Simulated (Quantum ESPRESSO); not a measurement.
# GaSb (F-43m): from Born charge to LO-TO splitting

Wanted: the LO mode of GaSb (F-43m) from the TO mode and the field response.

Method: DFT LDA, scalar-relativistic, plane waves, GBRV ultrasoft pseudopotentials, in Quantum ESPRESSO 7.5.

The database entry behind the starting cell differs from later determinations by our own check (about 0.4 % long), so it need not match the best structure at ambient conditions.

## Step 1: Set-up

Symmetry: F-43m, No. 216, cubic system. Conventional cell: a = 6.047 Å, b = 6.047 Å, c = 6.047 Å, α = 90.00°, β = 90.00°, γ = 90.00°. Ga has 4 Sb at 2.62 Å nearest. Sb has 4 Ga at 2.62 Å nearest. Farther neighbours are not listed.

This is the cell after its relaxation at this level of theory, not the database cell from which that began.

## Step 2: What the response run gave

A linear-response run on the relaxed cell, with the response to an electric field; only its zone-centre results are used. Cutoff 50 Ry, k mesh 8×8×8 with shifts.

What it wrote:

```text
[banners, grids, parts of the stress and lines that vanish by symmetry left out]
Program PHONON v.7.5
     Reading xml data from directory:

[...]
Exchange-correlation= PZ
                           (   1   1   0   0   0   0   0)
[...]
kinetic-energy cut-off    =      50.0000  Ry
     charge density cut-off    =     400.0000  Ry
     convergence threshold     =      1.0E-18
[...]
Exchange-correlation= PZ
                           (   1   1   0   0   0   0   0)
[...]
q = (   0.0000000   0.0000000   0.0000000 )
     25 Sym.Ops. (with q -> -q+G )
     G cutoff = 1323.1823  (  50557 G-vectors)     FFT grid: ( 54, 54, 54)
     G cutoff =  661.5911  (  17933 G-vectors)  smooth grid: ( 40, 40, 40)
     number of k points=    60
[...]
Mode symmetry, T_d (-43m)  point group:
[...]
Dielectric constant
[...]
End of electric fields calculation
          Dielectric constant in cartesian axis
          (      19.051085823      -0.000000000      -0.000000000 )
          (      -0.000000000      19.051085823       0.000000000 )
          (      -0.000000000       0.000000000      19.051085823 )
          Effective charges (d Force / dE) in cartesian axis without acoustic sum rule applied (asr)
           atom    1  Ga    Mean Z*:        1.66796
      Ex  (        1.66796        0.00000       -0.00000 )
      Ey  (        0.00000        1.66796        0.00000 )
      Ez  (       -0.00000        0.00000        1.66796 )
           atom    2  Sb    Mean Z*:       -1.68069
      Ex  (       -1.68069        0.00000        0.00000 )
      Ey  (        0.00000       -1.68069        0.00000 )
      Ez  (        0.00000        0.00000       -1.68069 )
          Effective charges Sum: Mean:       -0.01272
[...]
Effective charges (d Force / dE) in cartesian axis with asr applied:
           atom    1  Ga    Mean Z*:        1.67432
[...]
atom    2  Sb    Mean Z*:       -1.67432
[...]
Representation #   1 modes #   1   2   3
[...]
End of self-consistent calculation
     Convergence has been achieved
     Representation #   2 modes #   4   5   6
[...]
End of self-consistent calculation
     Convergence has been achieved
[...]
Dielectric constant in cartesian axis
          (      19.051085823      -0.000000000      -0.000000000 )
          (      -0.000000000      19.051085823       0.000000000 )
          (      -0.000000000       0.000000000      19.051085823 )
          Effective charges (d Force / dE) in cartesian axis without acoustic sum rule applied (asr)
           atom    1  Ga    Mean Z*:        1.66796
      Ex  (        1.66796        0.00000       -0.00000 )
      Ey  (        0.00000        1.66796        0.00000 )
      Ez  (       -0.00000        0.00000        1.66796 )
           atom    2  Sb    Mean Z*:       -1.68069
      Ex  (       -1.68069        0.00000        0.00000 )
      Ey  (        0.00000       -1.68069        0.00000 )
      Ez  (        0.00000        0.00000       -1.68069 )
          Effective charges Sum: Mean:       -0.01272
[...]
Effective charges (d Force / dE) in cartesian axis with asr applied:
           atom    1  Ga    Mean Z*:        1.67432
[...]
atom    2  Sb    Mean Z*:       -1.67432
[...]
q = (    0.000000000   0.000000000   0.000000000 )
[...]
freq (    1) =      -0.223506 [THz] =      -7.455354 [cm-1]
     freq (    2) =      -0.223506 [THz] =      -7.455354 [cm-1]
     freq (    3) =      -0.223506 [THz] =      -7.455354 [cm-1]
     freq (    4) =       6.792438 [THz] =     226.571359 [cm-1]
     freq (    5) =       6.792438 [THz] =     226.571359 [cm-1]
     freq (    6) =       6.792438 [THz] =     226.571359 [cm-1]
[...]
Mode symmetry, T_d (-43m)  point group:
     freq (   1-   3) =         -7.5  [cm-1]   --> T_2  G_15 P_4   I+R
     freq (   4-   6) =        226.6  [cm-1]   --> T_2  G_15 P_4   I+R

   JOB DONE.
```

```csv
quantity,value
cell volume Ω (Å³),55.287
mass of Ga (u),69.723
mass of Sb (u),121.760
"Born charge of Ga, raw (e)",1.668
"Born charge of Sb, raw (e)",-1.681
ε∞,19.051
ω(TO) after the sum rule (cm⁻¹),226.7
```

## Step 3: The calculation

The charges must sum to zero over the cell; taking off their mean, -0.006 e, leaves Z* = 1.674 e on Ga. In the polar mode Ga moves against Sb, so the reduced mass is μ = 69.72 × 121.76 / 191.48 = 44.335 u.

A longitudinal wave builds up a field that adds to the restoring force: ω(LO)² = ω(TO)² + 4π Z*² / (μ Ω ε∞), in Hartree atomic units. With μ = 80818 electron masses and Ω = 373.09 bohr³ the second term is 6.1327e-08 Ha², or 2954 cm⁻² (1 Ha = 219474.6 cm⁻¹).

So ω(LO) = √(51393 + 2954) = 233.1 cm⁻¹, and by the Lyddane-Sachs-Teller relation ε₀ = ε∞ (ω(LO)/ω(TO))² = 20.15.

## Step 4: Check against the program

The analysis program adds the same non-analytic term to the full matrix, here for q along (1 0 0).

What it wrote:

```text
[banner, memory and clock lines left out]
Program DYNMAT v.7.5

     Reading Dynamical Matrix from file g.dyn
     ...Force constants read
     ...epsilon and Z* read

     Polarizability (A^3 units)
     multiply by 0.142510 for Clausius-Mossotti correction
        79.417463   -0.000000   -0.000000
        -0.000000   79.417463    0.000000
        -0.000000    0.000000   79.417463

     IR activities are in (D/A)^2/amu units

# mode   [cm-1]    [THz]      IR
    1     -0.00   -0.0000    0.0000
    2      0.00    0.0000    0.0000
    3      0.00    0.0000    0.0000
    4    226.70    6.7964    1.4588
    5    226.70    6.7964    1.4588
    6    233.13    6.9890    1.4588
```

ε₀ comes from the program's run without a direction of q.

```csv
quantity,by hand,program
ω(LO) (cm⁻¹),233.1,233.1
ε₀,20.15,20.15
```

## Step 5: Summary of results

```
TO mode                    : 226.7 cm⁻¹
LO mode                    : 233.1 cm⁻¹
static dielectric constant : 20.15
```

In words: The LO mode of GaSb (F-43m) lies at 233 cm⁻¹, 6 cm⁻¹ above the TO mode; the formula meets the program within 0.1 cm⁻¹, as it must for a cubic crystal with one polar mode. ω(LO)² − ω(TO)² goes with Z*²/ε∞: an error of 5 % in ε∞ would move the LO mode by 0.3 cm⁻¹, and semilocal functionals tend to overestimate ε∞. These are harmonic values at zero temperature, at the volume of this functional, for the structure held cubic; stability elsewhere in the zone is no part of this calculation.

Measured cost of this study's runs, whether or not they are used above (LDA, GaSb, 2 atoms, k-mesh 8×8×8, cutoff 50 Ry), on shared hosts:

| program | run | hardware | runs | wall time |
| --- | --- | --- | --- | --- |
| Quantum ESPRESSO's pw.x | SCF | 4 MPI ranks of Arm Neoverse V2 | 1 | 24 s |
| Quantum ESPRESSO's ph.x | phonons by linear response | 4 MPI ranks of Arm Neoverse V2 | 1 | 8.4 min |
| Quantum ESPRESSO's dynmat.x | zone-centre modes, IR and Raman | 1 thread of Arm Neoverse V2 | 2 | 0.47 s each |

Each time is that of one step. Some steps read the files of earlier runs, which need not all be listed here.

[Host names and launcher messages were left out of these logs when they were recorded.]

[Logs are printed without paths, hosts, clocks, repeated set-up lines and the standing remarks that a program may print on its own settings, such as how far it seeks lower states.]

[Hosts, paths, dates, database ids (printed as entryN), source tags and the programs' standing remarks are cut or masked in the printed files.]
